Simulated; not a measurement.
## CsCoO2: parallel and opposed starts

Wanted: the moments of CsCoO2 and the energy of each order that was tried.

Program: an electronic-structure code. Level of theory: LDA with U = 3.5 eV on Co d; plane-wave spin-polarised DFT, collinear, default PAW files, self-consistent single point. Results are calculated unless marked as measured.

This is a report of a sequence of runs, with most program output left out.

In doubt: warnings of the run leave room for a lower electronic state (step 2), so energies may not be the lowest and differences between runs may mislead.

**1. The structure**

The structure is cubic, space group Fd-3m (No. 227). Conventional cell: a = 8.460 Å, b = 8.460 Å, c = 8.460 Å, α = 90.00°, β = 90.00°, γ = 90.00°. Nearest to Cs lie 12 O at 3.51 Å and 4 Co at 3.66 Å and 4 Cs at 3.66 Å. Nearest to Co lie 4 O at 1.83 Å. O has 2 Co at 1.83 Å and 6 Cs at 3.51 Å nearest. Farther neighbours and most contacts between anions are not listed.

**2. Order 1, typed as ferro ++**

A self-consistent run from these starting moments shows which magnetic state they lead to.

All moments start parallel, the simplest order.

File input.yaml:

```yaml
crystal:
  lattice:
    - [0.0, 4.2299804721, 4.2299804721]
    - [4.2299804721, 0.0, 4.2299804721]
    - [4.2299804721, 4.2299804721, 0.0]
  atoms:
    - { symbol: Cs, position: [0.5, 0.5, 0.5] }
    - { symbol: Cs, position: [0.75, 0.75, 0.75] }
    - { symbol: Co, position: [0.25, 0.25, 0.25], spin: 3.0 }
    - { symbol: Co, position: [0.0, 0.0, 0.0], spin: 3.0 }
    - { symbol: O, position: [0.125, 0.125, 0.125] }
    - { symbol: O, position: [0.625, 0.125, 0.125] }
    - { symbol: O, position: [0.125, 0.125, 0.625] }
    - { symbol: O, position: [0.125, 0.625, 0.125] }
magnetization:
  spin_polarized: true
kpoints:
  mp_grid: { grid: [6, 6, 6] }
hamiltonian:
  xc: lda
  hubbard:
    sites: [{ species: Co, l: d, u_eff: 3.5 }]
    projectors: ortho-atomic
scf:
  occupations: { method: fermi_dirac, width: 0.1 }
checkpoint:
  write: ground.run
  compress: false
  write_wavefunctions: false
  write_every: 100000
```

The run is started by

```
$ dft run input.yaml --threads 4 --pin off --max-ram 8192MiB --backend cpu --events-out ev --progress --plain --runs-dir out
```

The job ended after 4.3 min (4 threads of Arm Neoverse V1, shared host; peak memory 2.7 GiB; 17 min of CPU time).

Site moment by atom:

```csv
atom,site moment (μB)
Cs1,0.00
Cs2,0.00
Co3,2.59
Co4,2.59
O5,0.38
O6,0.38
O7,0.38
O8,0.38
```

The run ends ferromagnetic, with moments up to 2.59 μB.

**3. Order 2, typed as antiferro +−**

Now an order with opposed moments, at the same cutoff and smearing.

To compare like with like, the orbital state of the lowest run so far is carried over.

File input.yaml:

```yaml
crystal:
  lattice:
    - [0.0, 4.2299804721, 4.2299804721]
    - [4.2299804721, 0.0, 4.2299804721]
    - [4.2299804721, 4.2299804721, 0.0]
  atoms:
    - { symbol: Cs, position: [0.5, 0.5, 0.5] }
    - { symbol: Cs, position: [0.75, 0.75, 0.75] }
    - { symbol: Co, position: [0.25, 0.25, 0.25], spin: 3.0 }
    - { symbol: Co, position: [0.0, 0.0, 0.0], spin: -3.0 }
    - { symbol: O, position: [0.125, 0.125, 0.125] }
    - { symbol: O, position: [0.625, 0.125, 0.125] }
    - { symbol: O, position: [0.125, 0.125, 0.625] }
    - { symbol: O, position: [0.125, 0.625, 0.125] }
magnetization:
  spin_polarized: true
kpoints:
  mp_grid: { grid: [6, 6, 6] }
hamiltonian:
  xc: lda
  hubbard:
    occupation_matrices:
      a2_more:
        matrix:
          - [0.9973, 0.0, 0.0, 0.0, 0.0]
          - [0.0, 0.9827, 0.0, 0.0, 0.0]
          - [0.0, 0.0, 0.9827, 0.0, 0.0]
          - [0.0, 0.0, 0.0, 0.9973, 0.0]
          - [0.0, 0.0, 0.0, 0.0, 0.9827]
      a2_less:
        matrix:
          - [0.7357, 0.0, 0.0, 0.0, 0.0]
          - [0.0, 0.2688, 0.0, 0.0, 0.0]
          - [0.0, 0.0, 0.2688, 0.0, 0.0]
          - [0.0, 0.0, 0.0, 0.7357, 0.0]
          - [0.0, 0.0, 0.0, 0.0, 0.2688]
      a3_more:
        matrix:
          - [0.9973, 0.0, 0.0, 0.0, 0.0]
          - [0.0, 0.9827, 0.0, 0.0, 0.0]
          - [0.0, 0.0, 0.9827, 0.0, 0.0]
          - [0.0, 0.0, 0.0, 0.9973, 0.0]
          - [0.0, 0.0, 0.0, 0.0, 0.9827]
      a3_less:
        matrix:
          - [0.7357, 0.0, 0.0, 0.0, 0.0]
          - [0.0, 0.2688, 0.0, 0.0, 0.0]
          - [0.0, 0.0, 0.2688, 0.0, 0.0]
          - [0.0, 0.0, 0.0, 0.7357, 0.0]
          - [0.0, 0.0, 0.0, 0.0, 0.2688]
    sites:
      - { site: 2, l: d, u_eff: 3.5, starting_ns: [{ spin: up, occupation_matrix: a2_more }, { spin: down, occupation_matrix: a2_less }] }
      - { site: 3, l: d, u_eff: 3.5, starting_ns: [{ spin: up, occupation_matrix: a3_less }, { spin: down, occupation_matrix: a3_more }] }
    projectors: ortho-atomic
scf:
  occupations: { method: fermi_dirac, width: 0.1 }
  lower_state_search: "off"
checkpoint:
  write: ground.run
  compress: false
  write_wavefunctions: false
  write_every: 100000
output:
  write_density: true
  write_potential: true
  elf: true
  volumetric_format: npy
```

Elapsed: 86 s, on 4 threads; peak memory 0.95 GiB; 5.5 min of CPU time.

Site moment by atom:

```csv
atom,site moment (μB)
Cs1,0.00
Cs2,0.01
Co3,2.67
Co4,-1.86
O5,0.24
O6,0.24
O7,0.24
O8,0.24
```

The run ends ferrimagnetic, with moments up to 2.67 μB, 63.8 meV an atom below the first run in free energy.

Spin density in the ac plane of the conventional cell at fractional y = 0.000, with atoms of Cs and Co within 0.2 Å of it.

Ten even steps from '0' (-6.1 e/Å³) to '9' (0.0 e/Å³), each cell a mean:
```
999999999996489999999999
999999999999999999999999
999999999999999999999999
999999999999999999999999
999999999999999999999999
999999999999999999999999
999999999999999999999999
999999999999999999999999
999999999999999999999999
999999999999999999999999
899999999999999999999998
089999999999999999999994
489999999999999999999996
999999999999999999999999
999999999999999999999999
999999999999999999999999
999999999999999999999999
999999999999999999999999
999999999999999999999999
999999999999999999999999
999999999999999999999999
999999999999999999999999
999999999998899999999999
999999999994089999999999
```
Columns run along a (8.5 Å), rows up along c (8.5 Å), edges of the conventional cell, whose origin can differ from the input's. Atoms in or near the plane, at fractional coordinates: Cs at (0.00, 0.00), Cs at (0.50, 0.50), Co at (0.50, 0.00), Co at (0.00, 0.50).

Valence density in the ac plane of the conventional cell at fractional y = 0.000, with atoms of Cs and Co within 0.2 Å of it. It is the smooth field of the valence electrons, not physical close to the nuclei.

Ten steps, logarithmic in the rise over the least value, from '0' (0 e/Å³) to '9' (42 e/Å³), each cell a mean:
```
122100000148962000000221
222000000124531000000122
211000000011111000000012
000000000000000000000000
000000000000000000000000
000000000000000000000000
000000000000000000000000
000000000000000000000000
000000000001110000000000
321000000122221000000112
742000000122222100000136
973000000221022100000159
962000000221122100000148
531000000122222000000124
111000000012211000000011
000000000000000000000000
000000000000000000000000
000000000000000000000000
000000000000000000000000
000000000000000000000000
110000000000000000000001
221000000112321000000122
222100000136742000000122
022100000159973000000221
```
Columns run along a (8.5 Å), rows up along c (8.5 Å), edges of the conventional cell, whose origin can differ from the input's. Atoms in or near the plane, at fractional coordinates: Cs at (0.00, 0.00), Cs at (0.50, 0.50), Co at (0.50, 0.00), Co at (0.00, 0.50).

ELF in the ac plane of the conventional cell at fractional y = 0.000, with atoms of Cs and Co within 0.2 Å of it. It is the smooth field of the valence electrons, not physical close to the nuclei.

Values, 13 rows by 16 columns, each cell a mean:
```
0.45 0.83 0.64 0.09 0.08 0.17 0.19 0.51 0.63 0.24 0.18 0.12 0.05 0.44 0.85 0.57
0.81 0.67 0.24 0.04 0.18 0.42 0.34 0.17 0.17 0.26 0.44 0.27 0.06 0.13 0.56 0.79
0.17 0.08 0.03 0.02 0.09 0.26 0.28 0.10 0.07 0.22 0.28 0.12 0.03 0.03 0.07 0.15
0.06 0.17 0.20 0.08 0.03 0.04 0.05 0.07 0.08 0.05 0.04 0.03 0.05 0.18 0.21 0.09
0.15 0.30 0.45 0.25 0.05 0.07 0.40 0.67 0.70 0.51 0.16 0.03 0.16 0.42 0.38 0.16
0.48 0.21 0.25 0.16 0.04 0.37 0.84 0.72 0.62 0.84 0.57 0.07 0.11 0.23 0.19 0.37
0.86 0.35 0.14 0.07 0.04 0.51 0.85 0.34 0.16 0.78 0.71 0.11 0.04 0.11 0.24 0.72
0.33 0.19 0.32 0.22 0.05 0.29 0.78 0.81 0.78 0.84 0.47 0.05 0.15 0.31 0.23 0.26
0.11 0.30 0.43 0.22 0.04 0.04 0.24 0.48 0.52 0.33 0.07 0.03 0.15 0.39 0.37 0.14
0.04 0.10 0.13 0.05 0.03 0.07 0.09 0.05 0.04 0.06 0.07 0.04 0.04 0.12 0.13 0.05
0.34 0.19 0.04 0.02 0.11 0.33 0.35 0.14 0.10 0.28 0.37 0.17 0.04 0.03 0.12 0.30
0.83 0.78 0.37 0.04 0.16 0.38 0.29 0.20 0.24 0.24 0.39 0.25 0.05 0.20 0.70 0.84
0.27 0.79 0.69 0.10 0.05 0.13 0.22 0.64 0.77 0.31 0.15 0.08 0.04 0.49 0.86 0.43
```
Columns run along a (8.5 Å), rows up along c (8.5 Å), edges of the conventional cell, whose origin can differ from the input's. Atoms in or near the plane, at fractional coordinates: Cs at (0.00, 0.00), Cs at (0.50, 0.50), Co at (0.50, 0.00), Co at (0.00, 0.50).

**4. Run 3 (antiferro q=(0,0,1/2) +−−+)**

Wavevectors q are in fractions of the reciprocal vectors of the first cell as typed.

To compare like with like, the orbital state of the lowest run so far is carried over.

The cell is doubled to 16 atoms to hold this order.

File input.yaml:

```yaml
crystal:
  lattice:
    - [0.0, 4.2299804721, 4.2299804721]
    - [4.2299804721, 0.0, 4.2299804721]
    - [8.4599609442, 8.4599609442, 0.0]
  atoms:
    - { symbol: Cs, position: [0.5, 0.5, 0.25] }
    - { symbol: Cs, position: [0.5, 0.5, 0.75] }
    - { symbol: Cs, position: [0.75, 0.75, 0.375] }
    - { symbol: Cs, position: [0.75, 0.75, 0.875] }
    - { symbol: Co, position: [0.25, 0.25, 0.125], spin: 3.0 }
    - { symbol: Co, position: [0.25, 0.25, 0.625], spin: -3.0 }
    - { symbol: Co, position: [0.0, 0.0, 0.0], spin: -3.0 }
    - { symbol: Co, position: [0.0, 0.0, 0.5], spin: 3.0 }
    - { symbol: O, position: [0.125, 0.125, 0.0625] }
    - { symbol: O, position: [0.125, 0.125, 0.5625] }
    - { symbol: O, position: [0.625, 0.125, 0.0625] }
    - { symbol: O, position: [0.625, 0.125, 0.5625] }
    - { symbol: O, position: [0.125, 0.125, 0.3125] }
    - { symbol: O, position: [0.125, 0.125, 0.8125] }
    - { symbol: O, position: [0.125, 0.625, 0.0625] }
    - { symbol: O, position: [0.125, 0.625, 0.5625] }
magnetization:
  spin_polarized: true
kpoints:
  mp_grid: { grid: [6, 6, 3] }
hamiltonian:
  xc: lda
  hubbard:
    occupation_matrices:
      a2_more:
        matrix:
          - [0.9959, 0.0, 0.0, 0.0, 0.0]
          - [0.0, 0.9866, 0.0, 0.0, 0.0]
          - [0.0, 0.0, 0.9866, 0.0, 0.0]
          - [0.0, 0.0, 0.0, 0.9959, 0.0]
          - [0.0, 0.0, 0.0, 0.0, 0.9866]
      a2_less:
        matrix:
          - [0.4317, 0.0, 0.0, 0.0, 0.0]
          - [0.0, 0.4603, 0.0, 0.0, 0.0]
          - [0.0, 0.0, 0.4603, 0.0, 0.0]
          - [0.0, 0.0, 0.0, 0.4317, 0.0]
          - [0.0, 0.0, 0.0, 0.0, 0.4603]
      a3_more:
        matrix:
          - [0.9586, 0.0, 0.0, 0.0, 0.0]
          - [0.0, 0.936, 0.0, 0.0, 0.0]
          - [0.0, 0.0, 0.936, 0.0, 0.0]
          - [0.0, 0.0, 0.0, 0.9586, 0.0]
          - [0.0, 0.0, 0.0, 0.0, 0.936]
      a3_less:
        matrix:
          - [0.9767, 0.0, 0.0, 0.0, 0.0]
          - [0.0, 0.2369, 0.0, 0.0, 0.0]
          - [0.0, 0.0, 0.2369, 0.0, 0.0]
          - [0.0, 0.0, 0.0, 0.9767, 0.0]
          - [0.0, 0.0, 0.0, 0.0, 0.2369]
    sites:
      - { site: 4, l: d, u_eff: 3.5, starting_ns: [{ spin: up, occupation_matrix: a2_more }, { spin: down, occupation_matrix: a2_less }] }
      - { site: 5, l: d, u_eff: 3.5, starting_ns: [{ spin: up, occupation_matrix: a2_less }, { spin: down, occupation_matrix: a2_more }] }
      - { site: 6, l: d, u_eff: 3.5, starting_ns: [{ spin: up, occupation_matrix: a3_less }, { spin: down, occupation_matrix: a3_more }] }
      - { site: 7, l: d, u_eff: 3.5, starting_ns: [{ spin: up, occupation_matrix: a3_more }, { spin: down, occupation_matrix: a3_less }] }
    projectors: ortho-atomic
scf:
  occupations: { method: fermi_dirac, width: 0.1 }
  lower_state_search: "off"
checkpoint:
  write: ground.run
  compress: false
  write_wavefunctions: false
  write_every: 100000
```

Elapsed: 61 s, on 4 threads; peak memory 1.4 GiB; 3.9 min of CPU time.

Site moment by atom:

```csv
atom,site moment (μB)
Cs1,0.00
Cs2,0.00
Cs3,0.00
Cs4,0.00
Co5,2.46
Co6,-2.46
Co7,-2.46
Co8,2.46
O9,0.00
O10,0.00
O11,0.00
O12,0.00
O13,0.40
O14,-0.40
O15,0.00
O16,0.00
```

The program warns that the typed orbital occupations were not kept in this run.

The run ends antiferromagnetic, with moments up to 2.46 μB, 55.0 meV an atom below the first run in free energy.

**5. Run 4 (antiferro q=(0,0,1/2) +−+−)**

To compare like with like, the orbital state of the lowest run so far is carried over.

The cell is doubled to 16 atoms to hold this order.

input.yaml, as its differences from that of step 4:

```diff
@@ -12,4 +12,4 @@
     - { symbol: Co, position: [0.25, 0.25, 0.625], spin: -3.0 }
-    - { symbol: Co, position: [0.0, 0.0, 0.0], spin: -3.0 }
-    - { symbol: Co, position: [0.0, 0.0, 0.5], spin: 3.0 }
+    - { symbol: Co, position: [0.0, 0.0, 0.0], spin: 3.0 }
+    - { symbol: Co, position: [0.0, 0.0, 0.5], spin: -3.0 }
     - { symbol: O, position: [0.125, 0.125, 0.0625] }
@@ -61,4 +61,4 @@
       - { site: 5, l: d, u_eff: 3.5, starting_ns: [{ spin: up, occupation_matrix: a2_less }, { spin: down, occupation_matrix: a2_more }] }
-      - { site: 6, l: d, u_eff: 3.5, starting_ns: [{ spin: up, occupation_matrix: a3_less }, { spin: down, occupation_matrix: a3_more }] }
-      - { site: 7, l: d, u_eff: 3.5, starting_ns: [{ spin: up, occupation_matrix: a3_more }, { spin: down, occupation_matrix: a3_less }] }
+      - { site: 6, l: d, u_eff: 3.5, starting_ns: [{ spin: up, occupation_matrix: a3_more }, { spin: down, occupation_matrix: a3_less }] }
+      - { site: 7, l: d, u_eff: 3.5, starting_ns: [{ spin: up, occupation_matrix: a3_less }, { spin: down, occupation_matrix: a3_more }] }
     projectors: ortho-atomic
```

It took 34 s on 4 threads; peak memory 1.4 GiB; 2.2 min of CPU time.

The program warns that the typed orbital occupations were not kept in this run.

The run ends antiferromagnetic, with moments up to 2.55 μB, 22.4 meV an atom below the first run in free energy.

**6. Start 5: ferro ++**

An open shell under U can end in several orbital states, so this order is run again from the occupation matrices of the lowest run so far.

File input.yaml:

```yaml
crystal:
  lattice:
    - [0.0, 4.2299804721, 4.2299804721]
    - [4.2299804721, 0.0, 4.2299804721]
    - [4.2299804721, 4.2299804721, 0.0]
  atoms:
    - { symbol: Cs, position: [0.5, 0.5, 0.5] }
    - { symbol: Cs, position: [0.75, 0.75, 0.75] }
    - { symbol: Co, position: [0.25, 0.25, 0.25], spin: 3.0 }
    - { symbol: Co, position: [0.0, 0.0, 0.0], spin: 3.0 }
    - { symbol: O, position: [0.125, 0.125, 0.125] }
    - { symbol: O, position: [0.625, 0.125, 0.125] }
    - { symbol: O, position: [0.125, 0.125, 0.625] }
    - { symbol: O, position: [0.125, 0.625, 0.125] }
magnetization:
  spin_polarized: true
kpoints:
  mp_grid: { grid: [6, 6, 6] }
hamiltonian:
  xc: lda
  hubbard:
    occupation_matrices:
      a2_more:
        matrix:
          - [0.9959, 0.0, 0.0, 0.0, 0.0]
          - [0.0, 0.9866, 0.0, 0.0, 0.0]
          - [0.0, 0.0, 0.9866, 0.0, 0.0]
          - [0.0, 0.0, 0.0, 0.9959, 0.0]
          - [0.0, 0.0, 0.0, 0.0, 0.9866]
      a2_less:
        matrix:
          - [0.4317, 0.0, 0.0, 0.0, 0.0]
          - [0.0, 0.4603, 0.0, 0.0, 0.0]
          - [0.0, 0.0, 0.4603, 0.0, 0.0]
          - [0.0, 0.0, 0.0, 0.4317, 0.0]
          - [0.0, 0.0, 0.0, 0.0, 0.4603]
      a3_more:
        matrix:
          - [0.9586, 0.0, 0.0, 0.0, 0.0]
          - [0.0, 0.936, 0.0, 0.0, 0.0]
          - [0.0, 0.0, 0.936, 0.0, 0.0]
          - [0.0, 0.0, 0.0, 0.9586, 0.0]
          - [0.0, 0.0, 0.0, 0.0, 0.936]
      a3_less:
        matrix:
          - [0.9767, 0.0, 0.0, 0.0, 0.0]
          - [0.0, 0.2369, 0.0, 0.0, 0.0]
          - [0.0, 0.0, 0.2369, 0.0, 0.0]
          - [0.0, 0.0, 0.0, 0.9767, 0.0]
          - [0.0, 0.0, 0.0, 0.0, 0.2369]
    sites:
      - { site: 2, l: d, u_eff: 3.5, starting_ns: [{ spin: up, occupation_matrix: a2_more }, { spin: down, occupation_matrix: a2_less }] }
      - { site: 3, l: d, u_eff: 3.5, starting_ns: [{ spin: up, occupation_matrix: a3_more }, { spin: down, occupation_matrix: a3_less }] }
    projectors: ortho-atomic
scf:
  occupations: { method: fermi_dirac, width: 0.1 }
  lower_state_search: "off"
checkpoint:
  write: ground.run
  compress: false
  write_wavefunctions: false
  write_every: 100000
```

Run time: 15 s. Hardware: 4 threads; peak memory 0.61 GiB; 57 s of CPU time.

The program warns that the typed orbital occupations were not kept in this run.

The run ends ferromagnetic, with moments up to 2.59 μB.

It ends on the same state as the earlier run of this order.

**7. Energies of the orders**

Lowest of the starts tried; no proof of the ground state. Ranking, by row:

```csv
typed order,final state,order kept,energy over the lowest (meV an atom),energy (meV a magnetic atom),largest moment (μB),net moment (μB a cell),atoms
antiferro +-,ferrimagnetic,yes,0,0,2.667,1.869,8
"antiferro q=(0,0,1/2) +--+",antiferromagnetic,yes,8.756,35.03,2.458,0,16
"antiferro q=(0,0,1/2) +-+-",antiferromagnetic,yes,41.38,165.5,2.548,0,16
ferro ++,ferromagnetic,yes,63.76,255.1,2.592,7.531,8
```

**8. Against a Heisenberg model**

Couplings from a run on the lowest state (constrained moments), the nearest shells, then any above a tenth of the largest J:

```csv
pair,distance (Å),mean J (meV),range within the shell (meV)
Co–Co,3.66,-17.0,0
Co–Co,5.98,1.10,1.5
Co–Co,7.01,-0.0127,0
Co–Co,8.46,-0.118,0.25
Co–Co,9.22,-0.130,0
Co–Co,10.36,0.00574,0.016
```

With E = −Σ J e·e over ordered pairs, summed pair by pair out to 10.99 Å, the orders cost (meV a magnetic atom):

```csv
typed order,self-consistent,from the couplings
antiferro +-,0.0,0.0
"antiferro q=(0,0,1/2) +--+",35.0,47.1
"antiferro q=(0,0,1/2) +-+-",165.5,116.6
ferro ++,255.1,139.9
```

**9. Results**

| Property | Result |
| --- | --- |
| lowest state found | ferrimagnetic (typed antiferro +−) |
| largest site moment in that state | 2.67 μB |
| net moment a cell in that state | 1.87 μB |
| next state | antiferromagnetic, 35.0 meV a magnetic atom higher |

**Reading.** Of the runs that finished, the ferrimagnetic state from the start «antiferro +−» lies lowest, with moments up to 2.67 μB, 35 meV a magnetic atom below the next, an antiferromagnetic state. Some runs did not keep the orbital occupations they were started from; how far that moves their energies was not tested. The couplings rank the orders as the self-consistent runs do; the largest miss is 115 meV, on an order at 255 meV. These are free energies at a smearing of 0.1 eV; extrapolated to zero width the step to the next state is 50.0 meV a magnetic atom.

**Limits.** Only free energies at a smearing of 0.1 eV are compared; with states at the Fermi level the differences shift at zero width. Only 4 distinct collinear end states were compared; further patterns, canted and longer-period orders are not in the ranking. The cell is a computed entry of a database, at its computed volume; whether it is the phase that this substance takes at low temperature was not checked, so the results belong to this structure alone. The program's own search for lower states was off in the run that this rests on.

[Logs and program files are shortened in this print: banners, set-up blocks, solver, clock and traceback lines can be left out without a mark of their own.]

[Logs are printed without paths, hosts, clocks, repeated set-up lines and the standing remarks that a program may print on its own settings, such as how far it seeks lower states.]

[Hosts, paths, dates, database ids (printed as entryN), source tags and the programs' standing remarks are cut or masked in the printed files.]

[Where a cell is said to come from a database of computed structures, the database is the Materials Project.]
